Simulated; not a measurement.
# Optical response of a layer of MgVBrClO (model structure)

A sheet has no bulk dielectric constant, so the results for MgVBrClO (model structure) are given per area. The structure is a model built here, which may or may not match a known phase.

Calculated with an electronic-structure code; DFT, PBE+U, plane-wave PAW, default files, scalar-relativistic, independent-particle optical response without local fields.

Most raw output is cut from this account.

### 1. The starting structure

The cell holds 5 atoms: 1 Br, 1 V, 1 Cl, 1 Mg and 1 O. Cell: a = 4.442 Å, b = 4.036 Å, c = 30.566 Å, α = 90.0°, β = 90.0°, γ = 90.0°. The Cl of the upper face replaced by Br in a single layer of MgVCl2O. Vacuum lies along c. The height across the vacuum is the one that the program set for its solve, not the one typed.

### 2. Relaxation

Spectra hang on bond lengths, so the cell is first brought to its minimum.

This step: DFT, PBE+U, plane-wave PAW, default files, scalar-relativistic, relaxation.

input.yaml reads:

```yaml
crystal:
  lattice:
    - [4.44214584, 0.0, 0.0]
    - [0.0, 4.03583829, 0.0]
    - [0.0, 0.0, 19.28850829]
  atoms:
    - { symbol: Br, position: [0.49498188, 0.5, 0.5876938] }
    - { symbol: V, position: [0.50041859, 0.0, 0.50162288], spin: 2.0 }
    - { symbol: Cl, position: [0.49992749, 0.5, 0.4123062] }
    - { symbol: Mg, position: [0.00203253, 0.5, 0.49460042] }
    - { symbol: O, position: [0.0, 0.0, 0.49805969] }
  periodic: [true, true, false]
magnetization:
  spin_polarized: true
kpoints:
  mp_grid: { grid: [6, 7, 1] }
scf:
  occupations: { method: fermi_dirac, width: 0.05 }
hamiltonian:
  xc: pbe
  pseudopotentials: { kind: paw }
  hubbard: [{ species: V, l: d, u_eff: 3.25 }]
output:
  forces: true
  stress: true
relax:
  f_tol: 0.02
  max_steps: 50
  cell: {}
```

On the command line:

```console
dft run input.yaml --threads 4 --pin off --max-ram 8192MiB --backend cpu --events-out ev --progress --plain --runs-dir out
```

The job ended after 84 s (4 threads of Arm Neoverse V2, shared host; peak memory 1.3 GiB; 5.3 min of CPU time).

With the open boundary the program solves in a cell lengthened to 30.6 Å along the normal; volumes below are of that cell.

Step by step:

| step | energy less that of the first step (eV) | largest force component (eV/Å) | volume (Å³) |
| --- | --- | --- | --- |
| 1 | 0.0000 | 0.7437 | 547.98 |
| 2 | -0.0918 | 0.3764 | 533.71 |
| 3 | -0.1171 | 0.1077 | 526.15 |
| 4 | -0.1209 | 0.0197 | 521.25 |
| 5* | -0.1178 | 0.0194 | 521.25 |
| 5* | -0.1178 | 0.0194 | 521.25 |

Relaxation steps marked * repeat the geometry before them on a plane-wave basis chosen anew for their cell, so energy and pressure can jump there.

Forces are held to the 2 operations that the run works with; a distortion that breaks them can't arise in this run.

| cell as run | before | after | change |
| --- | --- | --- | --- |
| a (Å) | 4.442 | 4.321 | -2.7 % |
| b (Å) | 4.036 | 3.947 | -2.2 % |

The atoms that moved most (Å, along periodic axes as changes of fractional coordinates times the final cell, across vacuum about the mean position):

| atom | dx | dy | dz | length |
| --- | --- | --- | --- | --- |
| Br1 | 0.019 | 0.000 | 0.108 | 0.110 |
| O5 | -0.002 | 0.000 | -0.067 | 0.067 |
| V2 | -0.004 | 0.000 | -0.034 | 0.035 |
| Mg4 | -0.011 | 0.000 | -0.028 | 0.030 |
| Cl3 | -0.002 | 0.000 | 0.021 | 0.021 |

Final coordinates:

```xyz
5
Lattice="4.3208 0.0000 0.0000 0.0000 3.9468 0.0000 0.0000 0.0000 30.5659" Properties=species:S:1:pos:R:3
Br    2.1574    1.9734   11.4438
V     2.1583    0.0000    9.6412
Cl    2.1583    1.9734    7.9739
Mg   -0.0019    1.9734    9.5125
O    -0.0023    0.0000    9.5397
```

The relaxation ends with a largest force component of 0.019 eV/Å.

### 3. Ground state and bands

The self-consistent density comes first; it also tells whether there is a gap, which decides the occupations and the need for a Drude term.

This step: DFT, PBE+U, plane-wave PAW, default files, scalar-relativistic, ground state.

input.yaml reads:

```yaml
crystal:
  lattice:
    - [4.320830265, 0.0, 0.0]
    - [0.0, 3.9467557044, 0.0]
    - [0.0, 0.0, 30.5659303531]
  atoms:
    - { symbol: Br, position: [0.4993136044, 0.5, 0.374396078] }
    - { symbol: V, position: [0.4995161888, 0.0, 0.3154218914], spin: 2.0 }
    - { symbol: Cl, position: [0.4995048208, 0.5, 0.2608767001] }
    - { symbol: Mg, position: [-0.0004413998, 0.5, 0.3112118829] }
    - { symbol: O, position: [-0.0005327242, 0.0, 0.3121007681] }
  periodic: [true, true, false]
magnetization:
  spin_polarized: true
kpoints:
  mp_grid: { grid: [6, 7, 1] }
  band_path:
    path:
      - [0.0, 0.0, 0.0]
      - [-0.5, 0.0, 0.0]
      - [-0.5, -0.5, 0.0]
      - [0.0, -0.5, 0.0]
      - [0.0, 0.0, 0.0]
      - [-0.5, -0.5, 0.0]
    npoints: 12
scf:
  occupations: { method: fermi_dirac, width: 0.05 }
  n_extra_bands: 9
hamiltonian:
  xc: pbe
  pseudopotentials: { kind: paw }
  hubbard: [{ species: V, l: d, u_eff: 3.25 }]
output:
  forces: true
  stress: true
  populations: true
  write_bands: true
  write_density: true
  write_potential: true
  elf: true
  volumetric_format: npy
```

Run time: 51 s. Hardware: 4 threads; peak memory 1.8 GiB.

This step gave:

* free energy: -9270.0961 eV
* Fermi energy: -3.839 eV
* gap by band count: 2.565 eV
* magnetization: 3.000 μB
* absolute magnetization: 3.134 μB
* site moments: -0.01100, 2.249, -0.002381, 0.002156, 0.03148 μB
* electrons: 43
* symmetry operations: 2
* gap on the k-mesh: 2.565 eV
* gap on the path: 2.553 eV

There is a gap, 2.55 eV on the path, so no carriers' term is needed. The cell is left with forces up to 0.02 eV/Å after its relaxation.

Both spins together. The electronic bands at the labelled points (eV, zero at the Fermi level; v1 is the highest filled band, c1 the lowest empty one):

| point | v4 | v3 | v2 | v1 | c1 | c2 | c3 | c4 |
| --- | --- | --- | --- | --- | --- | --- | --- | --- |
| Γ | -3.40 | -3.25 | -2.86 | -2.25 | 1.34 | 1.49 | 1.50 | 1.55 |
| halfway | -3.05 | -2.82 | -2.37 | -1.84 | 1.55 | 1.78 | 2.17 | 2.45 |
| X | -2.94 | -2.80 | -1.77 | -1.27 | 1.56 | 2.00 | 2.26 | 2.63 |
| halfway | -3.24 | -2.73 | -1.84 | -1.27 | 1.33 | 2.39 | 2.60 | 2.75 |
| S | -3.68 | -2.92 | -1.88 | -1.27 | 1.50 | 2.33 | 2.73 | 2.85 |
| halfway | -3.35 | -2.93 | -2.31 | -1.83 | 1.48 | 2.05 | 2.47 | 2.67 |
| Y | -3.05 | -2.92 | -2.88 | -2.48 | 1.47 | 1.61 | 2.19 | 2.59 |
| halfway | -3.14 | -2.85 | -2.69 | -2.48 | 1.28 | 1.57 | 2.25 | 2.29 |
| Γ | -3.40 | -3.25 | -2.86 | -2.25 | 1.34 | 1.49 | 1.50 | 1.55 |
| halfway | -3.13 | -2.76 | -2.36 | -1.83 | 1.31 | 2.11 | 2.55 | 2.56 |
| S | -3.68 | -2.92 | -1.88 | -1.27 | 1.50 | 2.33 | 2.73 | 2.85 |

Spin density in the ca plane at fractional y = 0.500, with atoms of Br and Cl and Mg within 0.2 Å of it.

Values in units of 1e-2 e/Å³, 6 rows by 16 columns, each cell a mean:
```
 0.0  0.0  0.0  0.0  0.0  0.1  0.0  0.0  0.0  0.1  0.0  0.0  0.0  0.0  0.0  0.0
 0.0  0.0  0.0  0.0  0.2  0.5 -0.2  0.2 -0.2  0.7  0.1  0.0  0.0  0.0  0.0  0.0
 0.0  0.0  0.0  0.0  0.4  1.0 -0.8  0.2 -0.9  0.7  0.2  0.0  0.0  0.0  0.0  0.0
 0.0  0.0  0.0  0.0  0.4  1.1 -0.6  0.2 -0.7  0.9  0.2  0.0  0.0  0.0  0.0  0.0
 0.0  0.0  0.0  0.0  0.1  0.3 -0.1  0.2 -0.1  0.5  0.1  0.0  0.0  0.0  0.0  0.0
 0.0  0.0  0.0  0.0  0.0  0.1  0.0  0.1  0.0  0.1  0.0  0.0  0.0  0.0  0.0  0.0
```
Atoms in or near the plane, at fractional coordinates: Br at (0.37, 0.50), Cl at (0.26, 0.50), Mg at (0.31, 0.00).

ELF in the ca plane at fractional y = 0.500, with atoms of Br and Cl and Mg within 0.2 Å of it. It is the smooth field of the valence electrons, not physical close to the nuclei.

Values, 6 rows by 16 columns, each cell a mean:
```
0.00 0.00 0.00 0.00 0.01 0.10 0.24 0.17 0.26 0.20 0.31 0.11 0.01 0.00 0.00 0.00
0.00 0.00 0.00 0.00 0.08 0.53 0.81 0.52 0.14 0.73 0.83 0.55 0.09 0.00 0.00 0.00
0.00 0.00 0.00 0.01 0.17 0.76 0.67 0.72 0.26 0.60 0.46 0.73 0.16 0.01 0.00 0.00
0.00 0.00 0.00 0.01 0.15 0.73 0.77 0.71 0.25 0.69 0.61 0.71 0.15 0.01 0.00 0.00
0.00 0.00 0.00 0.00 0.06 0.42 0.71 0.38 0.12 0.62 0.77 0.44 0.06 0.00 0.00 0.00
0.00 0.00 0.00 0.00 0.00 0.04 0.10 0.18 0.31 0.10 0.15 0.04 0.00 0.00 0.00 0.00
```
Atoms in or near the plane, at fractional coordinates: Br at (0.37, 0.50), Cl at (0.26, 0.50), Mg at (0.31, 0.00).

### 4. Spectrum

With the density converged, the vertical transitions are summed over the zone.

This step: DFT, PBE+U, plane-wave PAW, default files, scalar-relativistic, independent-particle optical response without local fields.

input.yaml, the sections that differ from step 3:

```yaml
kpoints:
  mp_grid: { grid: [6, 7, 1] }
scf:
  occupations: { method: gaussian, width: 0.02 }
output:
  optics:
    e_range: [0, 12]
    de: 0.05
    sigma: 0.1
    nscf_kmesh: { grid: [10, 10, 1] }
    bands: { spectra_wanted_up_to: 12 }
# crystal, magnetization, hamiltonian: as in step 3
```

Elapsed: 4.5 min, on 4 threads; peak memory 3.3 GiB.

This step gave:

| Item | Value |
| --- | --- |
| site moments | -0.01100, 2.249, -0.002383, 0.002156, 0.03149 μB |
| static polarisability along x | 1.300 Å |
| onset (0.5 % absorbance, or the direct gap if higher) | 4.484 eV |
| strongest absorbance peak | 11.07 eV |
| peak absorbance | 13.29 % |
| least direct gap on the mesh | 2.619 eV |
| bands summed | 84 |
| spectra valid up to | 17.16 eV |
| program's estimate of the k-sum error in Im epsilon | 0.05 % |
| electrons in the f-sum | 22.11 |

The absorbance of the free sheet has structure finer than the step of the table below, so its rows give means over 0.5 eV, whole bins alone (the curve runs from 0 to 12 eV). Peaks (eV: height): E ∥ x 6.40: 11.0, 8.15: 11.5, 8.80: 11.6, 9.85: 11.6, 11.05: 13.3; E ∥ y 5.95: 8.63, 7.10: 12.7, 8.20: 13.8, 11.20: 12.0.

Table of absorbance of the free sheet by photon energy; means over each step:

| photon energy (eV) | E ∥ x (%) | E ∥ y (%) |
| --- | --- | --- |
| 2.0 | 0 | 0 |
| 2.5 | 0.0105 | 0.00323 |
| 3.0 | 0.0152 | 0.0380 |
| 3.5 | 0.135 | 0.0652 |
| 4.0 | 0.360 | 0.169 |
| 4.5 | 0.359 | 1.34 |
| 5.0 | 1.42 | 1.45 |
| 5.5 | 3.84 | 3.08 |
| 6.0 | 6.26 | 7.47 |
| 6.5 | 9.59 | 6.31 |
| 7.0 | 6.70 | 11.0 |
| 7.5 | 7.11 | 9.38 |
| 8.0 | 10.1 | 12.0 |
| 8.5 | 9.45 | 10.9 |
| 9.0 | 10.3 | 9.58 |
| 9.5 | 9.92 | 8.77 |
| 10.0 | 10.6 | 8.82 |
| 10.5 | 10.3 | 9.28 |
| 11.0 | 12.3 | 11.6 |
| 11.5 | 9.72 | 10.3 |

The Im polarisability per area has structure finer than the step of the table below, so its rows give means over 0.25 eV, whole bins alone (the curve runs from 0 to 12 eV). Peaks (eV: height): E ∥ x 6.400: 3.05, 8.150: 2.52, 8.800: 2.36, 11.050: 2.18; E ∥ y 5.950: 2.50, 7.100: 3.25, 8.200: 3.10, 10.950: 1.93.

The Im polarisability per area by photon energy; means over each step:

| photon energy (eV) | E ∥ x (Å) | E ∥ y (Å) |
| --- | --- | --- |
| 2.25 | 0 | 0 |
| 2.50 | 0.00392 | 6.8e-4 |
| 2.75 | 0.0154 | 0.00975 |
| 3.00 | 0.00588 | 0.0202 |
| 3.25 | 0.0119 | 0.0266 |
| 3.50 | 0.0443 | 0.0308 |
| 3.75 | 0.136 | 0.0259 |
| 4.00 | 0.149 | 0.0465 |
| 4.25 | 0.104 | 0.265 |
| 4.50 | 0.161 | 0.496 |
| 4.75 | 0.104 | 0.512 |
| 5.00 | 0.393 | 0.478 |
| 5.25 | 0.972 | 0.381 |
| 5.50 | 1.17 | 0.741 |
| 5.75 | 1.22 | 1.94 |
| 6.00 | 1.76 | 2.28 |
| 6.25 | 2.50 | 1.72 |
| 6.50 | 2.66 | 1.61 |
| 6.75 | 1.98 | 1.89 |
| 7.00 | 1.62 | 3.04 |
| 7.25 | 1.50 | 2.65 |
| 7.50 | 1.56 | 2.09 |
| 7.75 | 1.92 | 2.29 |
| 8.00 | 2.19 | 2.70 |
| 8.25 | 2.27 | 2.78 |
| 8.50 | 1.82 | 2.16 |
| 8.75 | 2.16 | 2.12 |
| 9.00 | 1.98 | 1.87 |
| 9.25 | 1.78 | 1.69 |
| 9.50 | 1.84 | 1.60 |
| 9.75 | 1.94 | 1.44 |
| 10.00 | 1.85 | 1.52 |
| 10.25 | 1.71 | 1.58 |
| 10.50 | 1.71 | 1.47 |
| 10.75 | 1.84 | 1.73 |
| 11.00 | 2.08 | 1.91 |
| 11.25 | 1.85 | 1.85 |
| 11.50 | 1.42 | 1.55 |
| 11.75 | 1.36 | 1.43 |

Table of Re polarisability per area by photon energy:

| photon energy (eV) | E ∥ x (Å) | E ∥ y (Å) |
| --- | --- | --- |
| 0.0 | 1.30 | 1.34 |
| 0.5 | 1.31 | 1.35 |
| 1.0 | 1.32 | 1.37 |
| 1.5 | 1.35 | 1.39 |
| 2.0 | 1.39 | 1.44 |
| 2.5 | 1.46 | 1.51 |
| 3.0 | 1.54 | 1.60 |
| 3.5 | 1.71 | 1.72 |
| 4.0 | 1.79 | 1.98 |
| 4.5 | 2.02 | 2.08 |
| 5.0 | 2.71 | 2.12 |
| 5.5 | 2.40 | 3.07 |
| 6.0 | 2.63 | 1.84 |
| 6.5 | 1.02 | 1.92 |
| 7.0 | 0.951 | 1.95 |
| 7.5 | 1.27 | 1.07 |
| 8.0 | 1.15 | 0.847 |
| 8.5 | 0.569 | 0.0732 |
| 9.0 | 0.126 | -0.274 |
| 9.5 | 0.286 | -0.166 |
| 10.0 | -0.0680 | 0.117 |
| 10.5 | 0.0988 | 0.0608 |
| 11.0 | -0.0468 | -0.132 |
| 11.5 | -0.517 | -0.575 |
| 12.0 | -0.428 | -0.531 |

### 5. Outcome

```yaml
gap_on_the_path: 2.55 eV
static_polarisability_along_x: 1.30 Å
onset_0p5_absorbance_or_the_direct_gap_if_higher: 4.48 eV
strongest_absorbance_peak: 11.1 eV
peak_absorbance: 13.3 %
```

What this shows: At this level (PBE+U, independent particles) the MgVBrClO sheet has a static in-plane polarisability of 1.30 Å and absorbs 0.0 % of green light at normal incidence (E ∥ x). The absorbance passes 0.5 % only at 4.48 eV, 1.86 eV above the least direct gap: the lowest transitions are weak or forbidden for this polarisation, or few states take part. In the base run the highest peak of the absorbance is 13.3 % of normally incident light, at 11.07 eV (E ∥ x, up to 12 eV). Excitons and phonon-assisted transitions are missing, and so are local fields. In the base run ε includes the program's bounded estimate of what the bands above those summed add. The magnetic state comes from one start and need not be the lowest. In the base run the cell is 30.6 Å high, and the in-plane polarisability is (ε − 1) times that height over 4π; a run in another cell uses its own height. Besides steps told in other documents, this task had 1 step that ran out of time; those not told in a step above aren't shown.

[Logs are printed without paths, hosts, clocks, repeated set-up lines and the standing remarks that a program may print on its own settings, such as how far it seeks lower states.]

[Hosts, paths, dates, database ids (printed as entryN), source tags and the programs' standing remarks are cut or masked in the printed files.]
